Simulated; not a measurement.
## MnS (Pm-3m): the cell at rest

Wanted: the relaxed cell of MnS (Pm-3m).

Program: an electronic-structure code. Level of theory: DFT PBEsol, scalar-relativistic, plane waves, PAW; PAW set soft_1. Results are calculated unless marked as measured.

## 1. The starting structure

The structure is cubic, space group Pm-3m (No. 221). The conventional cell has a = 3.099 Å, b = 3.099 Å, c = 3.099 Å, α = 90.00°, β = 90.00°, γ = 90.00°. Nearest to Mn lie 8 S at 2.68 Å. S has 8 Mn at 2.68 Å nearest. Farther neighbours and most contacts between anions are not listed.

## 2. A magnetic order at the starting cell, 2 atoms

Phonons depend on the magnetic state, so simple orders are compared first, at the starting cell. This run starts ferromagnetic.

File input.yaml:

```yaml
crystal:
  lattice:
    - [3.09904, 0.0, 0.0]
    - [0.0, 3.09904, 0.0]
    - [0.0, 0.0, 3.09904]
  atoms:
    - { symbol: Mn, position: [0.5, 0.5, 0.5], spin: 4.0 }
    - { symbol: S, position: [0.0, 0.0, 0.0] }
kpoints:
  mp_grid: { grid: [10, 10, 10] }
hamiltonian:
  xc: pbesol
  pseudopotentials: { kind: paw, paw: { folder: soft_1 }, xc_functional: pbe }
scf:
  occupations: { method: gaussian, width: 0.05 }
  max_iter: 100
output:
  forces: true
  stress: true
  eigenvalues: true
  populations: true
magnetization:
  spin_polarized: true
```

On the command line:

```sh
$ dft run input.yaml --threads 4 --pin off --max-ram 10240MiB --backend cpu --events-out ev --progress --plain --runs-dir out
```

Numbers of over 12 decimals in the logs are rounded to 6 here.

The program printed:

```text
Engine: dft, aarch64-unknown-linux-gnu
Pseudopotentials: kind: paw
Pseudopotential: Mn, paw, valence charge 15, recommended cutoff 420 eV (normal), soft_1/Mn.paw
Pseudopotential: S, paw, valence charge 6, recommended cutoff 420 eV (normal), soft_1/S.paw
Functional definition: PBEsol
  exchange = pbesol_x
  correlation = pbesol_c
[...]
k-point 2 ↑: bands = [... 7 lower, 9.7345, 9.7345, 10.5780, 10.7557, 12.1520, 12.1520, 15.9824, 19.3661, ... 2 higher]
  k-point 55 ↓: bands = [... 7 lower, 6.9152, 14.5381, 14.5381, 14.8604, 14.8604, 14.8604, 15.6762, 15.6762, ... 2 higher]
--- Löwdin populations: 2 sites ---
  site symbol       q [e]    m [muB]
     0     Mn     14.3013     3.4333
     1      S      6.4848    -0.1613
  spilling = 0.010187 (of n_electrons = 21.000000)
[key lines of the parts left out:]
SCF converged after 12 iterations
Magnetization: 3.2835 μB (12.1417 up, 8.8583 down)
Free energy (F): -4753.728757 eV
Fermi energy:    12.634812 eV
P = ⅓ Tr σ = -13.5932 GPa (-135.932 kbar)
```

Elapsed: 3.2 s, on 4 threads of Arm Neoverse V1, shared host; peak memory 0.32 GiB.

Numbers from this step:

| Property | Result |
| --- | --- |
| magnetization | 3.283 μB |
| absolute magnetization | 3.594 μB |
| site moments | 3.296, -0.1388 μB |
| pressure | -13.59 GPa |
| volume per atom | 14.88 Å³ |
| gap on the k-mesh | 0 eV |

The cell carries a net spin moment of 3.28 μB and an absolute one of 3.59 μB.

## 3. A magnetic order at the starting cell, 4 atoms

Phonons depend on the magnetic state, so simple orders are compared first, at the starting cell. This run starts antiferromagnetic, q = (0.5, 0.5, 0.5).

System of this step: MnS (Pm-3m). It takes space group Pm-3m (No. 221, cubic). The conventional cell has a = 3.099 Å, b = 3.099 Å, c = 3.099 Å, α = 90.00°, β = 90.00°, γ = 90.00°. Nearest to Mn lie 8 S at 2.68 Å. Nearest to S lie 8 Mn at 2.68 Å. Farther neighbours and most contacts between anions are not listed.

input.yaml, the sections that differ from step 2:

```yaml
crystal:
  lattice:
    - [3.09904, 3.09904, 0.0]
    - [3.09904, 0.0, 3.09904]
    - [3.09904, 0.0, -3.09904]
  atoms:
    - { symbol: Mn, position: [0.5, 0.25, 0.75], spin: 4.0 }
    - { symbol: Mn, position: [0.5, 0.75, 0.25], spin: -4.0 }
    - { symbol: S, position: [0.0, 0.0, 0.0] }
    - { symbol: S, position: [0.0, 0.5, 0.5] }
# kpoints, hamiltonian, scf, output, magnetization: as in step 2
```

The program printed:

```text
[...]
Crystal: 4 atoms, lattice volume = 59.527 Å³
Basis set: ecut = 420 eV, 1211 PW (Γ), exchange–correlation on 60×60×60 points (8 copies of the dense FFT grid, shifted against one another)
Bands: 30, of which v1, the nominal top of the filled ones, is band 21 counted from 1 (20 counted from 0)
Symmetry: 48 space group operations
[...]
k-point 46 ↓: bands = [... 17 lower, 10.7064, 11.0135, 11.2923, 13.2631, 13.3695, 13.6509, 13.9372, 14.1027, ... 5 higher]
--- Löwdin populations: 4 sites ---
  site symbol       q [e]    m [muB]
     0     Mn     14.1683     3.9610
     1     Mn     14.1683    -3.9610
     2      S      6.6389     0.0000
     3      S      6.6389     0.0000
  spilling = 0.009180 (of n_electrons = 42.000000)
[key lines of the parts left out:]
SCF converged after 10 iterations
Magnetization: 0.0000 μB (21.0000 up, 21.0000 down)
Free energy (F): -9507.786389 eV
Fermi energy:    12.832484 eV
P = ⅓ Tr σ = -5.2680 GPa (-52.680 kbar)
```

Run time: 3.1 s. Hardware: 4 threads; peak memory 0.45 GiB.

Numbers from this step:

```yaml
absolute_magnetization: 7.987 μB
site_moments: 3.766, -3.766, -5.44e-17, 5.44e-17 μB
pressure: -5.268 GPa
```

The cell carries a net spin moment of 0.00 μB and an absolute one of 7.99 μB, so the moments cancel.

## 4. A magnetic order at the starting cell, 4 atoms (run 2)

Phonons depend on the magnetic state, so simple orders are compared first, at the starting cell. This run starts antiferromagnetic, q = (0, 0, 0.5).

input.yaml, the sections that differ from step 3:

```yaml
crystal:
  lattice:
    - [3.09904, 0.0, 0.0]
    - [0.0, 3.09904, 0.0]
    - [0.0, 0.0, 6.19808]
  atoms:
    - { symbol: Mn, position: [0.5, 0.5, 0.25], spin: 4.0 }
    - { symbol: Mn, position: [0.5, 0.5, 0.75], spin: -4.0 }
    - { symbol: S, position: [0.0, 0.0, 0.0] }
    - { symbol: S, position: [0.0, 0.0, 0.5] }
kpoints:
  mp_grid: { grid: [10, 10, 6] }
# hamiltonian, scf, output, magnetization: as in step 3
```

The program printed:

```text
[...]
Crystal: 4 atoms, lattice volume = 59.527 Å³
Basis set: ecut = 420 eV, 1173 PW (Γ), exchange–correlation on 48×48×90 points (8 copies of the dense FFT grid, shifted against one another)
Bands: 30, of which v1, the nominal top of the filled ones, is band 21 counted from 1 (20 counted from 0)
Symmetry: 16 space group operations
[...]
k-point 83 ↓: bands = [... 17 lower, 11.0308, 11.0308, 11.1107, 12.1964, 12.8715, 13.5229, 13.5229, 14.1087, ... 5 higher]
--- Löwdin populations: 4 sites ---
  site symbol       q [e]    m [muB]
     0     Mn     14.2082     3.8881
     1     Mn     14.2082    -3.8881
     2      S      6.5939    -0.0000
     3      S      6.5939    -0.0000
  spilling = 0.009426 (of n_electrons = 42.000000)
[key lines of the parts left out:]
SCF converged after 11 iterations
Magnetization: 0.0000 μB (21.0000 up, 21.0000 down)
Free energy (F): -9507.705619 eV
Fermi energy:    12.495540 eV
P = ⅓ Tr σ = -6.4970 GPa (-64.970 kbar)
```

Run time: 7.7 s. Hardware: 4 threads; peak memory 0.52 GiB; 28 s of CPU time.

The cell carries a net spin moment of 0.00 μB and an absolute one of 7.85 μB, so the moments cancel.

## 5. The orders compared

An antiferromagnetic start is carried into the relaxation if it ends more than 3 meV per atom below the ferromagnetic start.

This step gave:

| Item | Value |
| --- | --- |
| start carried on | antiferromagnetic, q = (0.5, 0.5, 0.5) |

Orders, by row:

```tsv
starting order	atoms	energy from the first start (meV/atom)	largest moment (μB)	gap on mesh (eV)	net moment of the cell (μB)	order kept
ferromagnetic	2	0	3.3	0	3.28	yes
antiferromagnetic, q = (0.5, 0.5, 0.5)	4	-82.1	3.77	0	0	yes
antiferromagnetic, q = (0, 0, 0.5)	4	-61.9	3.7	0	0	yes
```

The start carried on is the antiferromagnetic, q = (0.5, 0.5, 0.5) one.

## 6. A coarse first look

A quick single point on a coarse mesh tells whether the cell has a gap and how far it is from rest, which sets the k mesh and smearing that follow.

input.yaml, the sections that differ from step 4:

```yaml
crystal:
  lattice:
    - [3.09904, 3.09904, 0.0]
    - [3.09904, 0.0, 3.09904]
    - [3.09904, 0.0, -3.09904]
  atoms:
    - { symbol: Mn, position: [0.5, 0.25, 0.75], spin: 4.0 }
    - { symbol: Mn, position: [0.5, 0.75, 0.25], spin: -4.0 }
    - { symbol: S, position: [0.0, 0.0, 0.0] }
    - { symbol: S, position: [0.0, 0.5, 0.5] }
kpoints:
  mp_grid: { grid: [6, 6, 6] }
scf:
  occupations: { method: gaussian, width: 0.1 }
  lower_state_search: "off"
# hamiltonian, output, magnetization: as in step 4
```

The program printed:

```text
[...]
Crystal: 4 atoms, lattice volume = 59.527 Å³
Basis set: ecut = 420 eV, 1211 PW (Γ), exchange–correlation on 60×60×60 points (8 copies of the dense FFT grid, shifted against one another)
Bands: 30, of which v1, the nominal top of the filled ones, is band 21 counted from 1 (20 counted from 0)
Symmetry: 48 space group operations
[...]
k-point 15 ↓: bands = [... 17 lower, 10.6526, 11.1690, 11.3540, 13.1788, 13.2311, 13.7020, 13.9280, 14.2233, ... 5 higher]
--- Löwdin populations: 4 sites ---
  site symbol       q [e]    m [muB]
     0     Mn     14.1703     3.9599
     1     Mn     14.1703    -3.9599
     2      S      6.6365     0.0000
     3      S      6.6365     0.0000
  spilling = 0.009200 (of n_electrons = 42.000000)
[key lines of the parts left out:]
SCF converged after 10 iterations
Magnetization: 0.0000 μB (21.0000 up, 21.0000 down)
Free energy (F): -9507.812521 eV
Fermi energy:    12.864102 eV
P = ⅓ Tr σ = -5.4092 GPa (-54.092 kbar)
```

Run time: 1.2 s. Hardware: 4 threads; peak memory 0.34 GiB.

This step gave:

```
absolute magnetization : 7.986 μB
site moments           : 3.765, -3.765, -1.59e-17, 1.59e-17 μB
pressure               : -5.409 GPa
```

The coarse mesh shows no gap and a pressure of -5.4 GPa.

## 7. Relaxation

The cell and atoms are relaxed, since residual forces and stress would shift the frequencies.

File input.yaml:

```yaml
crystal:
  lattice:
    - [3.09904, 3.09904, 0.0]
    - [3.09904, 0.0, 3.09904]
    - [3.09904, 0.0, -3.09904]
  atoms:
    - { symbol: Mn, position: [0.5, 0.25, 0.75], spin: 4.14 }
    - { symbol: Mn, position: [0.5, 0.75, 0.25], spin: -4.14 }
    - { symbol: S, position: [0.0, 0.0, 0.0] }
    - { symbol: S, position: [0.0, 0.5, 0.5] }
kpoints:
  mp_grid: { grid: [14, 14, 14] }
hamiltonian:
  xc: pbesol
  pseudopotentials: { kind: paw, paw: { folder: soft_1 }, xc_functional: pbe }
scf:
  occupations: { method: gaussian, width: 0.1 }
output:
  forces: true
  stress: true
  eigenvalues: true
  populations: true
  write_density: true
  write_potential: true
  elf: true
  volumetric_format: npy
magnetization:
  spin_polarized: true
relax:
  adjacent_minimum: "off"
  f_tol: 0.005
  max_steps: 80
  cell: { stress_tol: 0.05 }
```

The program printed:

```text
[...]
Crystal: 4 atoms, lattice volume = 59.527 Å³
Basis set: ecut = 420 eV, 1211 PW (Γ), exchange–correlation on 60×60×60 points (8 copies of the dense FFT grid, shifted against one another)
Bands: 31, of which v1, the nominal top of the filled ones, is band 21 counted from 1 (20 counted from 0)
Symmetry: 48 space group operations
[...]
k-points: 104 of 2744
[...]
Starting moments: Σ|m| = 8.28 μB on 2 of 4 sites
[...]
SCF iter   1: F=—  HF=-9506.777343 eV  |F-HF|=—  |Δ(HF+E_count)|=         —  Δρ=4.90e-2 (↑4.90e-2 ↓4.90e-2)  dr2=5.03e0  dr2_m=1.09e-1  M=0.000 μB ∫|m|=8.010 μB  β_m=0.30  ethr=3.10e-3  ⟨swp⟩=6.2  Hψ=13867  notcnv=0  defer=69
[...]
SCF iter  11: F=-9507.794210 eV  HF=-9507.794210 eV  |F-HF|=6.08e-9  |Δ(HF+E_count)|=  5.64e-11  Δρ=1.62e-6 (↑1.62e-6 ↓1.62e-6)  dr2=5.66e-9  dr2_m=1.05e-10  M=0.000 μB ∫|m|=7.982 μB  ethr=1.50e-10  ⟨swp⟩=12.9  Hψ=23470  notcnv=0
SCF 1 converged in 11 iterations: F = -9507.794210 eV  dr2 = 5.66e-9
[...]
relax step   1: F+E_penalty+E_count = -9507.79420975 eV  Δ(F+E_penalty+E_count) = +0.000e0 eV  max|allowed force component| = 1.134e-28 eV/Å  Δτ_max = 0.0000 Å  P = -5.411 GPa  Ω = 59.527 Å³  (11 SCF iters, dr2 threshold 1.00e-7 eV, accepted)
Crystal: 4 atoms, lattice volume = 56.445 Å³
Basis set: ecut = 420 eV, 1067 PW (Γ), exchange–correlation on 60×60×60 points (8 copies of the dense FFT grid, shifted against one another)
[...]
Starting moments: Σ|m| = 8.28 μB on 2 of 4 sites; this step starts from the density that it was given
[...]
iter 1 solved again at ethr=5.21e-5 eV; its pass at ethr=3.10e-3 eV (dr2=2.19e-2 eV) is discarded
[...]
SCF iter   8: F=-9507.874398 eV  HF=-9507.874398 eV  |F-HF|=2.90e-9  |Δ(HF+E_count)|=   3.45e-8  Δρ=2.77e-6 (↑2.77e-6 ↓2.77e-6)  dr2=1.11e-8  dr2_m=2.53e-10  M=0.000 μB ∫|m|=7.604 μB  ethr=4.59e-10  ⟨swp⟩=7.8  Hψ=21273  notcnv=0
SCF 2 converged in 8 iterations: F = -9507.874398 eV  dr2 = 1.11e-8
relax step   2: F+E_penalty+E_count = -9507.87439775 eV  Δ(F+E_penalty+E_count) = -8.019e-2 eV  max|allowed force component| = 3.403e-29 eV/Å  Δτ_max = 0.0000 Å  P = -2.690 GPa  Ω = 56.445 Å³  energy of the carried Pulay correction = +2.134e-3 eV  (8 SCF iters, dr2 threshold 4.00e-7 eV, accepted)
Crystal: 4 atoms, lattice volume = 53.698 Å³
[...]
SCF iter   8: F=-9507.902567 eV  HF=-9507.902567 eV  |F-HF|=2.03e-9  |Δ(HF+E_count)|=   1.04e-7  Δρ=3.94e-6 (↑3.94e-6 ↓3.94e-6)  dr2=8.63e-9  dr2_m=4.54e-9  M=0.000 μB ∫|m|=7.120 μB  ethr=9.52e-10  ⟨swp⟩=8.9  Hψ=22037  notcnv=0
SCF 3 converged in 8 iterations: F = -9507.902567 eV  dr2 = 8.63e-9
relax step   3: F+E_penalty+E_count = -9507.90256684 eV  Δ(F+E_penalty+E_count) = -2.817e-2 eV  max|allowed force component| = 4.601e-29 eV/Å  Δτ_max = 0.0000 Å  P = -0.437 GPa  Ω = 53.698 Å³  energy of the carried Pulay correction = +4.134e-3 eV  (8 SCF iters, dr2 threshold 4.00e-7 eV, accepted)
[...]
relax step   4: F+E_penalty+E_count = -9507.90376925 eV  Δ(F+E_penalty+E_count) = -1.202e-3 eV  max|allowed force component| = 5.437e-28 eV/Å  Δτ_max = 0.0000 Å  P = -0.097 GPa  Ω = 53.195 Å³  energy of the carried Pulay correction = +4.510e-3 eV  (7 SCF iters, dr2 threshold 4.00e-7 eV, accepted)
[...]
relax step   5: F+E_penalty+E_count = -9507.90392578 eV  Δ(F+E_penalty+E_count) = -1.565e-4 eV  max|allowed force component| = 5.174e-29 eV/Å  Δτ_max = 0.0000 Å  P = -0.005 GPa  Ω = 53.049 Å³  energy of the carried Pulay correction = +4.621e-3 eV  (7 SCF iters, dr2 threshold 2.34e-8 eV, accepted)
[...]
SCF iter  11: F=-9507.899033 eV  HF=-9507.899033 eV  |F-HF|=1.82e-12  |Δ(HF+E_count)|=  5.46e-12  Δρ=6.57e-9 (↑6.57e-9 ↓6.57e-9)  dr2=4.55e-14  dr2_m=5.18e-15  M=0.000 μB ∫|m|=6.975 μB  ethr=1.00e-12  ⟨swp⟩=5.9  Hψ=15305  notcnv=0
SCF 6 converged in 11 iterations: F = -9507.899033 eV  dr2 = 4.55e-14
relax step   6: F+E_penalty+E_count = -9507.89903262 eV  Δ(F+E_penalty+E_count) = +4.893e-3 eV  max|allowed force component| = 2.883e-29 eV/Å  Δτ_max = 0.0000 Å  P = +0.008 GPa  Ω = 53.049 Å³  stress off target by 8.35e-3 GPa  SCF on the basis re-selected at this cell (its energy is not comparable with the rows above)  (11 SCF iters)
basis re-selected at this cell: Δ(F+E_penalty+E_count) = +4.893e-3 eV, ΔP = +0.013 GPa vs the last step (what re-selecting the basis moved, of the pressure what is left beyond the Pulay correction that the steps carried, after the strain that the cell walked since its last selection, with what the two solves' SCF thresholds leave and, on support functions, any second-order correction that the steps lacked; it is no m [...]
SCF converged after 11 iterations
Magnetization: 0.0000 μB (21.0000 up, 21.0000 down)
Absolute magnetization: 6.9755 μB (∫|ρ↑−ρ↓|, with the PAW one-centre terms)
[...]
Per-site moments (μB) at R_I (Å): [(3.261827, 1.065375), (-3.261827, 1.065375), (5.919670878935003e-17, 1.065375), (-5.919670878935019e-17, 1.065375)]
Free energy (F): -9507.899033 eV
[...]
Internal energy: -9507.885112 eV  (E = F + TS)
E sigma→0 (E₀):  -9507.892072 eV
Entropy (-TS):   -0.013921 eV (-3.480 meV/atom)
Fermi energy:    14.786495 eV
[...]
--- Stress (GPa, compression-positive) ---
        0.008348       0.000000       0.000000
       -0.000000       0.008348       0.000000
       -0.000000      -0.000000       0.008348
  P = ⅓ Tr σ = 0.0083 GPa (0.083 kbar)
--- Band table (eV; the first three rows and the last of 208) ---
  k-point 0 ↑: bands = [... 17 lower, 12.9418, 13.6856, 13.6856, 13.6856, 15.4589, 15.4589, 16.4704, 16.4704, ... 6 higher]
  k-point 1 ↑: bands = [... 17 lower, 12.8924, 13.7317, 13.7317, 13.8034, 15.3510, 15.3510, 16.0276, 16.5278, ... 6 higher]
  k-point 2 ↑: bands = [... 17 lower, 12.7498, 13.7207, 13.8452, 13.8452, 15.1560, 15.1560, 15.5859, 16.6067, ... 6 higher]
  k-point 103 ↓: bands = [... 17 lower, 12.9756, 13.0393, 13.1522, 15.3515, 15.5236, 15.6112, 15.9156, 16.0951, ... 6 higher]
--- Relaxed structure (5 steps of the walk, 5 accepted, 1 SCFs on fresh bases) ---
  F+E_penalty+E_count = -9507.89903262 eV   max|allowed force component| = 2.883e-29 eV/Å   (the final SCF, on the basis selected at the relaxed cell)
  cell:  # Å, volume = 53.0486 Å³
    - [2.982276, 2.982276, 0]
    - [2.982276, 0, 2.982276]
    - [2.982276, 0, -2.982276]
  atoms:
    - { symbol: Mn, position: [0.500000, 0.250000, 0.75] }
    - { symbol: Mn, position: [0.500000, 0.75, 0.25] }
    - { symbol: S, position: [0, 0, 0] }
    - { symbol: S, position: [0, 0.5, 0.5] }
--- Löwdin populations: 4 sites ---
  site symbol       q [e]    m [muB]
     0     Mn     14.2961     3.4566
     1     Mn     14.2961    -3.4566
     2      S      6.4784     0.0000
     3      S      6.4784     0.0000
  spilling = 0.010738 (of n_electrons = 42.000000)
```

The job ended after 25 s (4 threads; peak memory 0.57 GiB; 94 s of CPU time).

Step by step:

```tsv
step	energy less that of the first step (eV)	largest force component (eV/Å)	pressure (GPa)	volume (Å³)
1	0.0000	0.0000	-5.41	59.53
2	-0.0802	0.0000	-2.69	56.44
3	-0.1084	0.0000	-0.44	53.70
4	-0.1096	0.0000	-0.10	53.20
5	-0.1097	0.0000	0.00	53.05
6*	-0.1048	0.0000	0.01	53.05
```

Relaxation steps marked * repeat the geometry before them on a plane-wave basis chosen anew for their cell, so energy and pressure can jump there.

The run keeps the 48 symmetry operations that it works with, so distortions that break them were not tested.

```tsv
cell as run	before	after	change
a (Å)	4.383	4.218	-3.8 %
b (Å)	4.383	4.218	-3.8 %
c (Å)	4.383	4.218	-3.8 %
volume (Å³/atom)	14.88	13.26	-10.9 %
```

Final coordinates:

```xyz
4
Lattice="2.9823 2.9823 0.0000 2.9823 0.0000 2.9823 2.9823 0.0000 -2.9823" Properties=species:S:1:pos:R:3 pbc="T T T"
Mn    4.4734    1.4911   -1.4911
Mn    4.4734    1.4911    1.4911
S     0.0000    0.0000    0.0000
S     2.9823    0.0000    0.0000
```

Numbers from this step:

| Quantity | Value |
| --- | --- |
| absolute magnetization | 6.976 μB |
| site moments | 3.262, -3.262, 5.92e-17, -5.92e-17 μB |
| pressure | 0.008348 GPa |
| volume per atom | 13.26 Å³ |

Spin density in the bc plane at fractional x = 0.000, with atoms of S within 0.2 Å of it.

Values in units of 1e-5 e/Å³, 14 rows by 14 columns, each cell a mean:
```
 0.3 -0.1  0.2  0.3  0.6 -3.3  1.8  1.0 -0.2  0.8 -0.4  0.3  0.1  0.0
 0.0  0.0  0.6 -2.6  4.6 -4.6 -3.3 -0.4 -0.4  0.1 -0.4  0.1  0.0 -0.1
-0.1 -1.1 -0.5  0.8 -0.3  4.6  0.6 -0.4  0.1  0.2  0.1  0.0 -0.1 -0.3
 0.8  3.5  1.0  0.2  0.8 -2.6  0.3  0.0 -0.1  0.0  0.0 -0.1  0.4  0.4
-2.2 -4.4  2.6  1.0 -0.5  0.6  0.2 -0.1  0.0  0.0  0.0 -0.2 -0.1 -0.8
 1.3 -1.0 -4.4  3.5 -1.1  0.0 -0.1 -0.1  0.0  0.0  0.1 -0.1  0.4  0.2
 1.0  1.3 -2.2  0.8 -0.1  0.0  0.3  0.0  0.1  0.1  0.0  0.4  0.4 -1.0
-1.0  0.2 -0.8  0.4 -0.3 -0.1  0.0 -0.3  0.1 -0.2 -0.3 -0.6  3.3 -1.8
 0.4  0.4 -0.1  0.4 -0.1  0.0  0.1  0.0  0.0 -0.6  2.6 -4.6  4.6  3.3
 0.4 -0.1 -0.2 -0.1  0.0  0.1  0.3  0.1  1.1  0.5 -0.8  0.3 -4.6 -0.6
 0.0  0.1  0.0  0.0  0.1 -0.4 -0.4 -0.8 -3.5 -1.0 -0.2 -0.8  2.6 -0.3
 0.1  0.0  0.0  0.0  0.2  0.1  0.8  2.2  4.4 -2.6 -1.0  0.5 -0.6 -0.2
 0.1  0.0  0.0 -0.1  0.1 -0.4 -0.2 -1.3  1.0  4.4 -3.5  1.1  0.0  0.1
 0.0 -0.1 -0.1  0.0 -0.4 -0.4  1.0 -1.0 -1.3  2.2 -0.8  0.1  0.0 -0.3
```
Columns run along b (4.2 Å), rows up along c (4.2 Å). Atoms in or near the plane, at fractional coordinates: S at (0.00, 0.00), S at (0.50, 0.50).

Valence density in the bc plane at fractional x = 0.000, with atoms of S within 0.2 Å of it. It is the smooth field of the valence electrons, not physical close to the nuclei.

Values in e/Å³, 14 rows by 14 columns, each cell a mean:
```
0.6 1.0 1.0 0.6 0.3 0.2 0.2 0.2 0.2 0.2 0.4 0.7 1.0 0.8
1.1 1.0 0.7 0.4 0.2 0.2 0.2 0.2 0.2 0.2 0.3 0.5 0.9 1.0
0.8 0.6 0.4 0.3 0.2 0.2 0.3 0.3 0.3 0.2 0.2 0.3 0.5 0.7
0.4 0.3 0.2 0.2 0.3 0.4 0.6 0.6 0.5 0.3 0.2 0.2 0.3 0.4
0.2 0.2 0.2 0.2 0.4 0.7 1.0 1.0 0.9 0.6 0.3 0.2 0.2 0.2
0.2 0.2 0.2 0.3 0.6 1.0 1.0 0.8 1.0 0.9 0.5 0.3 0.2 0.2
0.2 0.2 0.2 0.4 0.8 1.1 0.6 0.3 0.8 1.0 0.6 0.3 0.2 0.2
0.2 0.2 0.2 0.4 0.7 1.0 0.8 0.6 1.0 1.0 0.6 0.3 0.2 0.2
0.2 0.2 0.2 0.3 0.5 0.9 1.0 1.1 1.0 0.7 0.4 0.2 0.2 0.2
0.3 0.3 0.2 0.2 0.3 0.5 0.7 0.8 0.6 0.4 0.3 0.2 0.2 0.3
0.6 0.5 0.3 0.2 0.2 0.3 0.4 0.4 0.3 0.2 0.2 0.3 0.4 0.6
1.0 0.9 0.6 0.3 0.2 0.2 0.2 0.2 0.2 0.2 0.2 0.4 0.7 1.0
0.8 1.0 0.9 0.5 0.3 0.2 0.2 0.2 0.2 0.2 0.3 0.6 1.0 1.0
0.3 0.8 1.0 0.6 0.3 0.2 0.2 0.2 0.2 0.2 0.4 0.8 1.1 0.6
```
Columns run along b (4.2 Å), rows up along c (4.2 Å). Atoms in or near the plane, at fractional coordinates: S at (0.00, 0.00), S at (0.50, 0.50).

ELF in the bc plane at fractional x = 0.000, with atoms of S within 0.2 Å of it. It is the smooth field of the valence electrons, not physical close to the nuclei.

Ten even steps from '0' (0.02) to '9' (0.81), each cell a mean:
```
14985222236983
78963222224898
99631355421489
76313689852146
32136999985223
22269842698422
22379710299522
22369831498522
22248987896322
54214899963135
98521467631368
99852233213699
26984222226984
02995222237971
```
Columns run along b (4.2 Å), rows up along c (4.2 Å). Atoms in or near the plane, at fractional coordinates: S at (0.00, 0.00), S at (0.50, 0.50).

In this step the volume went from 14.88 to 13.26 Å³/atom.

[end of part 1 of 2]

[Logs are printed without paths, hosts, clocks, repeated set-up lines and the standing remarks that a program may print on its own settings, such as how far it seeks lower states.]

[Hosts, paths, dates, database ids (printed as entryN), source tags and the programs' standing remarks are cut or masked in the printed files.]
